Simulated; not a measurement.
# Polarisability and absorbance of two-dimensional BeVBr2O (model structure)

Wanted: the polarisability per area and the absorbance of a BeVBr2O (model structure) sheet. The cell was made here by substitution or stacking, whether or not such a phase is known.

Main program and level: unnamed code; DFT, PBE+U, plane-wave PAW, default files, scalar-relativistic, independent-particle optical response without local fields.

## Step 1: Set-up

The cell holds 5 atoms: 2 Br, 1 V, 1 O and 1 Be. Cell: a = 4.051 Å, b = 3.710 Å, c = 30.617 Å, α = 90.0°, β = 90.0°, γ = 90.0°. All Mg replaced by Be in a single layer of MgVBr2O. Vacuum lies along c. The height across the vacuum is the one that the program set for its solve, not the one typed.

## Step 2: Relaxation

Spectra hang on bond lengths, so the cell is first brought to its minimum.

This step: DFT, PBE+U, plane-wave PAW, default files, scalar-relativistic, relaxation.

The input, input.yaml:

```yaml
crystal:
  lattice:
    - [4.05122541, 0.0, 0.0]
    - [0.00027347, 3.71038915, 0.0]
    - [0.0, 0.0, 19.65531238]
  atoms:
    - { symbol: Br, position: [0.0, 0.0, 0.41329116] }
    - { symbol: Br, position: [2.213e-05, 0.00023353, 0.58670884] }
    - { symbol: V, position: [1.107e-05, 0.50011676, 0.5], spin: 2.0 }
    - { symbol: O, position: [0.50001107, 0.50011676, 0.5] }
    - { symbol: Be, position: [0.50001107, 0.00011676, 0.5] }
  periodic: [true, true, false]
magnetization:
  spin_polarized: true
kpoints:
  mp_grid: { grid: [7, 7, 1] }
scf:
  occupations: { method: fermi_dirac, width: 0.05 }
hamiltonian:
  xc: pbe
  pseudopotentials: { kind: paw }
  hubbard: [{ species: V, l: d, u_eff: 3.25 }]
output:
  forces: true
  stress: true
relax:
  f_tol: 0.02
  max_steps: 50
  cell: {}
```

Run with:

```
$ dft run input.yaml --threads 4 --pin off --max-ram 8192MiB --backend cpu --events-out ev --progress --plain --runs-dir out
```

Numbers of over 12 decimals in the logs are rounded to 6 here.

Output:

```text
Warning: crystal.periodic: the lattice vector that does not repeat stood 0.000° off the slab's normal, 19.655 Å along it as the deck builds it. The run solves the slab on a vector along the normal, 30.617 Å long, with every atom where it was (on the deck's vector they left 16.25 Å outside them, and the widest stretch free of ions among them is 1.70 Å). A fractional position that the run reports is one of the run's ce [...]
crystal.periodic: the lattice vector that does not repeat stood 0.000° off the slab's normal, 19.655 Å along it as the deck builds it. The run solves the slab on a vector along the normal, 30.617 Å long, with every atom where it was (on the deck's vector they left 16.25 Å outside them, and the widest stretch free of ions among them is 1.70 Å). A fractional position that the run reports is one of the run's cell, which [...]
Br: projections on atomic orbitals take those of the free atom [Ar 3d10] 4s2 4p5, of charge +0.00 (hamiltonian.pseudopotentials.projection_atoms); the dataset's partial waves leave at most 2.8e-6 of an orbital's norm unspanned inside its sphere
V: projections on atomic orbitals take those of the free atom [Ne] 3s2 3p6 3d3 4s2, of charge +0.00 (hamiltonian.pseudopotentials.projection_atoms); the dataset's partial waves leave at most 5.8e-7 of an orbital's norm unspanned inside its sphere
O: projections on atomic orbitals take those of the free atom [He] 2s2 2p4, of charge +0.00 (hamiltonian.pseudopotentials.projection_atoms); the dataset's partial waves leave at most 1.9e-8 of an orbital's norm unspanned inside its sphere
Be: projections on atomic orbitals take those of the free atom [He] 2s2, of charge +0.00 (hamiltonian.pseudopotentials.projection_atoms); the dataset's partial waves leave at most 1.1e-9 of an orbital's norm unspanned inside its sphere
Engine: dft, aarch64-unknown-linux-gnu
Pseudopotentials: kind: paw
Pseudopotential: Br, paw, valence charge 7, recommended cutoff 420 eV (normal), Br.paw
Pseudopotential: V, paw, valence charge 13, recommended cutoff 420 eV (normal), V.paw
Pseudopotential: O, paw, valence charge 6, recommended cutoff 420 eV (normal), O.paw
Pseudopotential: Be, paw, valence charge 2, recommended cutoff 420 eV (normal), Be.paw
Functional definition: PBE
  parameter kappa = 0.804
  parameter beta = 0.066725
  exchange = pbe_x(kappa = kappa, mu = beta*pi^2/3)
  correlation = pbe_c(beta = beta)
Crystal: 5 atoms, lattice volume = 460.226 Å³
Basis set: ecut = 420 eV, 8983 PW (Γ), exchange–correlation on 60×50×432 points (8 copies of the dense FFT grid, shifted against one another)
Bands: 24, of which v1, the nominal top of the filled ones, is band 18 counted from 1 (17 counted from 0)
Symmetry: 2 space group operations
Space group: P-1 (ITA 2), of the structure as read, at distance tolerance 7.7e-5 Å
Magnetic group: BNS 2.4 (UNI 4), of the structure as read, at distance tolerance 7.7e-5 Å
k-points: 25 of 49
Non-local potential: Br, projectors of the file, l = 0: 2, l = 1: 2, l = 2: 2
Non-local potential: V, projectors of the file, l = 0: 3, l = 1: 2, l = 2: 3, l = 3: 1
Non-local potential: O, projectors of the file, l = 0: 2, l = 1: 2, l = 2: 1
Non-local potential: Be, projectors of the file, l = 0: 2, l = 1: 2, l = 2: 1
PAW form: soft (Blöchl's): semilocal exchange-correlation on the pseudo side does not see the compensation charge
PAW one-centre angular grid: Br, 110 points (default); XC on 64 Gauss nodes
PAW one-centre angular grid: V, 590 points (default); XC on 64 Gauss nodes
PAW one-centre angular grid: O, 110 points (default); XC on 64 Gauss nodes
PAW one-centre angular grid: Be, 110 points (default); XC on 64 Gauss nodes
Initial density: superposition of atomic densities (neutral atoms: chi_scale 0, normalization atom)
Starting moments: Σ|m| = 2 μB on 1 of 5 sites
Initial wavefunctions: pseudopotential atomic-orbital guess
Functional: x = pbe(κ = 0.804, μ = 0.219515), c = pbe(β = 0.066725)
SCF iter   1: F=—  HF=-9140.842893 eV  |F-HF|=—  |Δ(HF+E_count)|=         —  Δρ=2.82e-2 (↑2.82e-2 ↓1.99e-2)  dr2=9.94e0  dr2_m=9.27e-1  M=3.000 μB ∫|m|=3.200 μB  β_m=1.00  ethr=3.10e-3  ⟨swp⟩=19.3  Hψ=11843  notcnv=0
preconditioner: auto → Resta (q_TF=auto, 1.776 Å⁻¹)  ε∞=1.8  [insulator: Δε(μ)=0.297 eV  Ē_g=9.645 eV  σ=0.050 eV  W_gap=0.90  n_scr=44 (ndim 8)  ℏωp=8.7 eV  f_vac=0.768  D(μ)=0.13/eV (n_scr^D=2)  ε∞_Penn≈1.8  vacuum switching on, ρ_ref=6.7e-3 e/Å³]
spin=Collinear: Resta preconditioning applied to the charge; magnetization (m = ρ↑ − ρ↓) channel mixes plain (no charge-response kernel on spin).
SCF iter   2: F=—  HF=-9139.394338 eV  |F-HF|=—  |Δ(HF+E_count)|=    1.45e0  Δρ=7.73e-3 (↑7.73e-3 ↓6.14e-3)  dr2=7.12e-1  dr2_m=1.77e-2  M=3.000 μB ∫|m|=3.181 μB  β_m=0.30  ethr=3.10e-3  ⟨swp⟩=4.3  Hψ=3642  notcnv=0  defer=48
SCF iter   3: F=—  HF=-9139.709387 eV  |F-HF|=—  |Δ(HF+E_count)|=   3.15e-1  Δρ=5.56e-3 (↑5.56e-3 ↓4.54e-3)  dr2=2.21e-1  dr2_m=1.00e-2  M=3.000 μB ∫|m|=3.165 μB  β_m=0.30  ethr=2.04e-3  ⟨swp⟩=2.2  Hψ=2191  notcnv=0  defer=49
SCF iter   4: F=—  HF=-9139.899511 eV  |F-HF|=—  |Δ(HF+E_count)|=   1.90e-1  Δρ=1.95e-3 (↑1.95e-3 ↓1.15e-3)  dr2=1.10e-2  dr2_m=5.76e-3  M=3.000 μB ∫|m|=3.150 μB  β_m=0.30  ethr=6.31e-4  ⟨swp⟩=4.0  Hψ=2727  notcnv=0  defer=51
SCF iter   5: F=—  HF=-9140.022888 eV  |F-HF|=—  |Δ(HF+E_count)|=   1.23e-1  Δρ=1.15e-3 (↑1.15e-3 ↓8.42e-4)  dr2=2.56e-3  dr2_m=3.08e-3  M=3.000 μB ∫|m|=3.141 μB  β_m=1.00  ethr=3.14e-5  ⟨swp⟩=2.7  Hψ=2473  notcnv=0  defer=51
SCF iter   6: F=—  HF=-9140.088478 eV  |F-HF|=—  |Δ(HF+E_count)|=   6.56e-2  Δρ=2.76e-4 (↑2.76e-4 ↓1.60e-4)  dr2=3.34e-4  dr2_m=9.70e-5  M=3.000 μB ∫|m|=3.133 μB  β_m=0.30  ethr=7.32e-6  ⟨swp⟩=2.8  Hψ=2687  notcnv=0  defer=51
SCF iter   7: F=—  HF=-9140.121519 eV  |F-HF|=—  |Δ(HF+E_count)|=   3.30e-2  Δρ=2.56e-4 (↑2.56e-4 ↓1.01e-4)  dr2=1.14e-4  dr2_m=1.06e-4  M=3.000 μB ∫|m|=3.128 μB  β_m=1.00  ethr=9.55e-7  ⟨swp⟩=2.7  Hψ=2370  notcnv=0  defer=52
SCF iter   8: F=—  HF=-9140.138476 eV  |F-HF|=—  |Δ(HF+E_count)|=   1.70e-2  Δρ=7.77e-5 (↑7.77e-5 ↓6.19e-5)  dr2=8.47e-6  dr2_m=1.73e-5  M=3.000 μB ∫|m|=3.122 μB  β_m=0.30  ethr=3.25e-7  ⟨swp⟩=2.9  Hψ=2570  notcnv=0  defer=53
Mixer restart at iter 8: flushing history
spin-set hold released at iteration 8 (settled: charge residual and site-moment steps within their bounds): the magnetisation degrees of freedom join the quasi-Newton model from the next iteration; the mixer history was flushed
[...]
SCF iter   3: F=—  HF=-9140.339851 eV  |F-HF|=—  |Δ(HF+E_count)|=   2.04e-1  Δρ=5.53e-3 (↑5.53e-3 ↓4.67e-3)  dr2=2.60e-1  dr2_m=5.45e-3  M=3.000 μB ∫|m|=3.197 μB  β_m=0.30  ethr=3.10e-3  ⟨swp⟩=2.7  Hψ=2673  notcnv=0  defer=43
SCF iter   4: F=—  HF=-9140.569988 eV  |F-HF|=—  |Δ(HF+E_count)|=   2.30e-1  Δρ=2.64e-3 (↑2.64e-3 ↓2.02e-3)  dr2=5.28e-2  dr2_m=2.39e-3  M=3.000 μB ∫|m|=3.186 μB  β_m=1.00  ethr=7.44e-4  ⟨swp⟩=3.3  Hψ=2534  notcnv=0  defer=43
SCF iter   5: F=—  HF=-9140.712519 eV  |F-HF|=—  |Δ(HF+E_count)|=   1.43e-1  Δρ=6.49e-4 (↑6.49e-4 ↓5.51e-4)  dr2=5.66e-3  dr2_m=1.95e-4  M=3.000 μB ∫|m|=3.167 μB  β_m=0.30  ethr=1.51e-4  ⟨swp⟩=3.3  Hψ=2587  notcnv=0  defer=43
SCF iter   6: F=—  HF=-9140.788059 eV  |F-HF|=—  |Δ(HF+E_count)|=   7.55e-2  Δρ=4.03e-4 (↑4.03e-4 ↓2.86e-4)  dr2=4.84e-4  dr2_m=3.03e-4  M=3.000 μB ∫|m|=3.154 μB  β_m=0.30  ethr=1.62e-5  ⟨swp⟩=3.0  Hψ=2623  notcnv=0  defer=46
SCF iter   7: F=—  HF=-9140.827382 eV  |F-HF|=—  |Δ(HF+E_count)|=   3.93e-2  Δρ=3.67e-4 (↑3.67e-4 ↓2.13e-4)  dr2=2.56e-4  dr2_m=2.60e-4  M=3.000 μB ∫|m|=3.146 μB  β_m=0.30  ethr=1.38e-6  ⟨swp⟩=2.8  Hψ=2328  notcnv=0  defer=46
SCF iter   8: F=—  HF=-9140.847870 eV  |F-HF|=—  |Δ(HF+E_count)|=   2.05e-2  Δρ=2.67e-4 (↑2.67e-4 ↓2.07e-4)  dr2=3.86e-5  dr2_m=2.19e-4  M=3.000 μB ∫|m|=3.139 μB  β_m=0.30  ethr=7.31e-7  ⟨swp⟩=2.9  Hψ=2400  notcnv=0  defer=47
SCF iter   9: F=—  HF=-9140.858581 eV  |F-HF|=—  |Δ(HF+E_count)|=   1.07e-2  Δρ=2.53e-4 (↑2.53e-4 ↓1.75e-4)  dr2=2.52e-5  dr2_m=1.85e-4  M=3.000 μB ∫|m|=3.133 μB  β_m=0.30  ethr=1.10e-7  ⟨swp⟩=2.7  Hψ=2409  notcnv=0  defer=47
SCF iter  10: F=—  HF=-9140.864218 eV  |F-HF|=—  |Δ(HF+E_count)|=   5.64e-3  Δρ=2.25e-4 (↑2.25e-4 ↓1.54e-4)  dr2=2.25e-5  dr2_m=1.45e-4  M=3.000 μB ∫|m|=3.128 μB  β_m=0.30  ethr=7.19e-8  ⟨swp⟩=2.8  Hψ=2411  notcnv=0  defer=47
SCF iter  11: F=—  HF=-9140.867202 eV  |F-HF|=—  |Δ(HF+E_count)|=   2.98e-3  Δρ=1.74e-4 (↑1.48e-4 ↓1.74e-4)  dr2=1.17e-5  dr2_m=1.05e-4  M=3.000 μB ∫|m|=3.124 μB  β_m=0.30  ethr=6.44e-8  ⟨swp⟩=2.9  Hψ=2438  notcnv=0  defer=54
SCF iter  12: F=—  HF=-9140.868820 eV  |F-HF|=—  |Δ(HF+E_count)|=   1.62e-3  Δρ=1.87e-4 (↑1.87e-4 ↓1.01e-4)  dr2=3.98e-5  dr2_m=8.33e-5  M=3.000 μB ∫|m|=3.121 μB  β_m=0.30  ethr=3.34e-8  ⟨swp⟩=2.8  Hψ=2473  notcnv=0  defer=55
Mixer restart at iter 12: flushing history
spin-set hold released at iteration 12 (site moments contracting): the magnetisation degrees of freedom join the quasi-Newton model from the next iteration; the mixer history was flushed
SCF iter  13: F=—  HF=-9140.869684 eV  |F-HF|=—  |Δ(HF+E_count)|=   8.64e-4  Δρ=1.54e-4 (↑1.54e-4 ↓9.22e-5)  dr2=1.44e-5  dr2_m=5.92e-5  M=3.000 μB ∫|m|=3.119 μB  β_m=0.65  ethr=3.34e-8  ⟨swp⟩=2.6  Hψ=2182  notcnv=0  defer=55
SCF iter  14: F=—  HF=-9140.870766 eV  |F-HF|=—  |Δ(HF+E_count)|=   1.08e-3  Δρ=1.05e-4 (↑1.05e-4 ↓1.49e-5)  dr2=7.99e-5  dr2_m=1.11e-5  M=3.000 μB ∫|m|=3.111 μB  β_m=0.59  ethr=3.34e-8  ⟨swp⟩=3.6  Hψ=2758  notcnv=0  defer=55
SCF iter  15: F=—  HF=-9140.870760 eV  |F-HF|=—  |Δ(HF+E_count)|=   5.67e-6  Δρ=3.80e-5 (↑3.80e-5 ↓2.86e-5)  dr2=2.97e-6  dr2_m=3.45e-6  M=3.000 μB ∫|m|=3.110 μB  β_m=0.80  ethr=3.34e-8  ⟨swp⟩=2.5  Hψ=2162  notcnv=0  defer=55
SCF iter  16: F=—  HF=-9140.870774 eV  |F-HF|=—  |Δ(HF+E_count)|=   1.36e-5  Δρ=1.44e-5 (↑1.44e-5 ↓5.00e-6)  dr2=4.97e-7  dr2_m=3.00e-7  M=3.000 μB ∫|m|=3.109 μB  β_m=0.90  ethr=8.49e-9  ⟨swp⟩=2.9  Hψ=2482  notcnv=0  defer=55
SCF iter  17: F=—  HF=-9140.870776 eV  |F-HF|=—  |Δ(HF+E_count)|=   1.65e-6  Δρ=8.81e-6 (↑8.81e-6 ↓3.57e-6)  dr2=6.15e-7  dr2_m=6.79e-8  M=3.000 μB ∫|m|=3.109 μB  β_m=0.81  ethr=1.42e-9  ⟨swp⟩=3.0  Hψ=2417  notcnv=0  defer=55
iter 18 did not close the SCF: its close was put off for a magnetic moment that had not settled (scf_convergence_deferred on its scf_iter line)
SCF iter  18: F=-9140.870776 eV  HF=-9140.870776 eV  |F-HF|=4.02e-8  |Δ(HF+E_count)|=   5.09e-8  Δρ=3.41e-6 (↑3.41e-6 ↓2.55e-6)  dr2=9.58e-8  dr2_m=2.03e-8  M=3.000 μB ∫|m|=3.109 μB  β_m=0.91  ethr=2.86e-10  ⟨swp⟩=2.3  Hψ=3974  notcnv=0
SCF iter  19: F=—  HF=-9140.870776 eV  |F-HF|=—  |Δ(HF+E_count)|=   1.10e-7  Δρ=4.18e-6 (↑4.18e-6 ↓3.71e-6)  dr2=2.21e-7  dr2_m=1.68e-9  M=3.000 μB ∫|m|=3.109 μB  β_m=0.66  ethr=2.74e-10  ⟨swp⟩=2.8  Hψ=2272  notcnv=0  defer=56
SCF iter  20: F=-9140.870776 eV  HF=-9140.870776 eV  |F-HF|=2.80e-10  |Δ(HF+E_count)|=   4.95e-8  Δρ=3.91e-7 (↑3.91e-7 ↓2.39e-7)  dr2=7.26e-10  dr2_m=2.17e-10  M=3.000 μB ∫|m|=3.109 μB  ethr=2.74e-10  ⟨swp⟩=1.6  Hψ=3706  notcnv=0
SCF 1 converged in 20 iterations: F = -9140.870776 eV  dr2 = 7.26e-10
a single-point calculation of the run's input, under the relaxation's own `scf.mixing.negative_modes` where the relaxation goes by `scf.lower_state_search: light` itself or types `scf.max_iter`, was made at the relaxed geometry, from the atoms, in 20 SCF iterations in all. It converged +0.0 meV from the relaxation's final energy, with moments (0.01, 0.01, 2.25, 0.01, 0.01 Bohr magnetons, atom by atom), which does not count as lower, and the relaxation's result stands. No further magnetic order was relaxed to its end, and one can end lower (see `relax.adjacent_minimum`).
SCF converged after 7 iterations
an eigenvalue changed by more than its tolerance at an iteration that met the thresholds in force, so the SCF went on 1 time: the last check found none over its tolerance
Magnetization: 3.0000 μB (19.0000 up, 16.0000 down)
Absolute magnetization: 3.1082 μB (∫|ρ↑−ρ↓|, with the PAW one-centre terms)
Spin contamination: 0.0142 ħ² per cell (⟨S²⟩ above its minimum at these occupations)
Per-site moments (μB) at R_I (Å): [(0.00849402, 1.059003), (0.00849402, 1.059003), (2.251370, 0.917108), (0.010305, 0.677216), (0.00614998, 0.677216)]
Free energy (F): -9140.870776 eV
Harris-Foulkes:  -9140.870776 eV  (|F-HF|=1.73e-9)
Internal energy: -9140.870776 eV  (E = F + TS)
E sigma→0 (E₀):  -9140.870776 eV
Fermi energy:    -4.657142 eV
--- Per-component energies (eV) ---
  E_band       = -709.447859
  E_kinetic    = 794.943536
  E_local      = -48893.691244  (includes V_loc(G=0)·N_el)
  E_nonlocal   = 154.064573
  E_hartree    = 23993.249865
  E_xc         = -750.114795
  E_vxc        = -483.553983  (∫ρ·V_xc dr)
  E_hubbard    = 1.201302  (on-site DFT+U / exact-exchange correction)
  E_vhub       = -3.641492  (the Hubbard potential's part of the band-sum identity)
  E_paw        = -5828.021236  (= ΣΔE_a)
  E_vpaw       = -264.071674  (= ΣTr[D̂ρ^β])
  E_aug_tail   = 0.002757  (compensation charges beyond the density's cutoff)
  E_ewald      = 21387.494466
  E_smearing   = -0.000000  (= −TS)
  E_closure    = 0.000000  (closes the sum)
  Σ components = -9140.870776   (vs F -9140.870776, Δ=0.00e0)
--- Forces (eV/Å), atoms counted from 1 ---
  atom   1  Br     0.00000306     0.00000048     0.00004561
  atom   2  Br    -0.00000306    -0.00000048    -0.00004561
  atom   3  V      0.00000000     0.00000000     0.00000000
  atom   4  O      0.00000000     0.00000000     0.00000000
  atom   5  Be     0.00000000     0.00000000     0.00000000
  max |Σ_I F_I| component: 0.00e0 eV/Å
--- 2D stress c σ (N/m, compression-positive) ---
        0.008179      -0.000002      -0.000000
       -0.000002      -0.002336      -0.000000
       -0.000000      -0.000000      -0.000000
  P = ½ c Tr σ = 0.0029 N/m
--- Relaxed structure (8 steps of the walk, 8 accepted, 3 SCFs on fresh bases) ---
  F+E_penalty+E_count = -9140.87077562 eV   max|allowed force component| = 4.561e-5 eV/Å   (the final SCF, on the basis selected at the relaxed cell)
  cell:  # Å, volume = 447.0178 Å³
    - [4.446586, -0.000181289, 0]
    - [0.000134121, 3.283471, 0]
    - [0, 0, 30.617157]
  atoms:
    - { symbol: Br, position: [8.241164629377626e-6, 0.000116727, 0.256520] }
    - { symbol: Br, position: [1.3894835370579502e-5, 0.000116797, 0.385450] }
    - { symbol: V, position: [1.1067999999978551e-5, 0.500116762, 0.320985] }
    - { symbol: O, position: [0.500011, 0.500117, 0.320985] }
    - { symbol: Be, position: [0.500011068, 0.000116762, 0.320985] }
```

Elapsed: 2 min, on 4 threads of Arm Neoverse V2, shared host; peak memory 1.3 GiB; 7.7 min of CPU time.

With the open boundary the program solves in a cell lengthened to 30.6 Å along the normal; volumes below are of that cell.

Step by step:

| step | energy less that of the first step (eV) | largest force component (eV/Å) | volume (Å³) |
| --- | --- | --- | --- |
| 1 | 0.0000 | 1.2437 | 460.23 |
| 2 | -0.3203 | 0.1846 | 455.82 |
| 3 | -0.5689 | 0.2958 | 443.28 |
| 4 | -0.6897 | 0.0856 | 434.37 |
| 5 | -0.7024 | 0.0686 | 446.62 |
| 6 | -0.7042 | 0.0151 | 445.38 |
| 7* | -0.7128 | 0.0151 | 445.38 |
| 8 | -0.7133 | 0.0004 | 446.71 |
| 9* | -0.7135 | 0.0004 | 446.71 |
| 10 | -0.7135 | 0.0001 | 447.02 |
| 11* | -0.7135 | 0.0000 | 447.02 |
| 11* | -0.7135 | 0.0000 | 447.02 |

Relaxation steps marked * repeat the geometry before them on a plane-wave basis chosen anew for their cell, so energy and pressure can jump there.

Forces are held to the 2 operations that the run works with; a distortion that breaks them can't arise in this run.

| cell as run | before | after | change |
| --- | --- | --- | --- |
| a (Å) | 4.051 | 4.447 | +9.8 % |
| b (Å) | 3.710 | 3.283 | -11.5 % |

The atoms that moved most (Å, along periodic axes as changes of fractional coordinates times the final cell, across vacuum about the mean position):

| atom | dx | dy | dz | length |
| --- | --- | --- | --- | --- |
| Br1 | 0.000 | 0.000 | -0.269 | 0.269 |
| Br2 | 0.000 | 0.000 | 0.269 | 0.269 |

Final coordinates:

```xyz
5
Lattice="4.4466 -0.0002 0.0000 0.0001 3.2835 0.0000 0.0000 0.0000 30.6172" Properties=species:S:1:pos:R:3
Br    0.0000    0.0004    7.8539
Br    0.0001    0.0004   11.8014
V     0.0001    1.6421    9.8277
O     2.2234    1.6420    9.8277
Be    2.2233    0.0003    9.8277
```

The relaxation ends with a largest force component of 4.6e-5 eV/Å.

(Part 1 of 2 ends here.)

[Logs are printed without paths, hosts, clocks, repeated set-up lines and the standing remarks that a program may print on its own settings, such as how far it seeks lower states.]

[Hosts, paths, dates, database ids (printed as entryN), source tags and the programs' standing remarks are cut or masked in the printed files.]
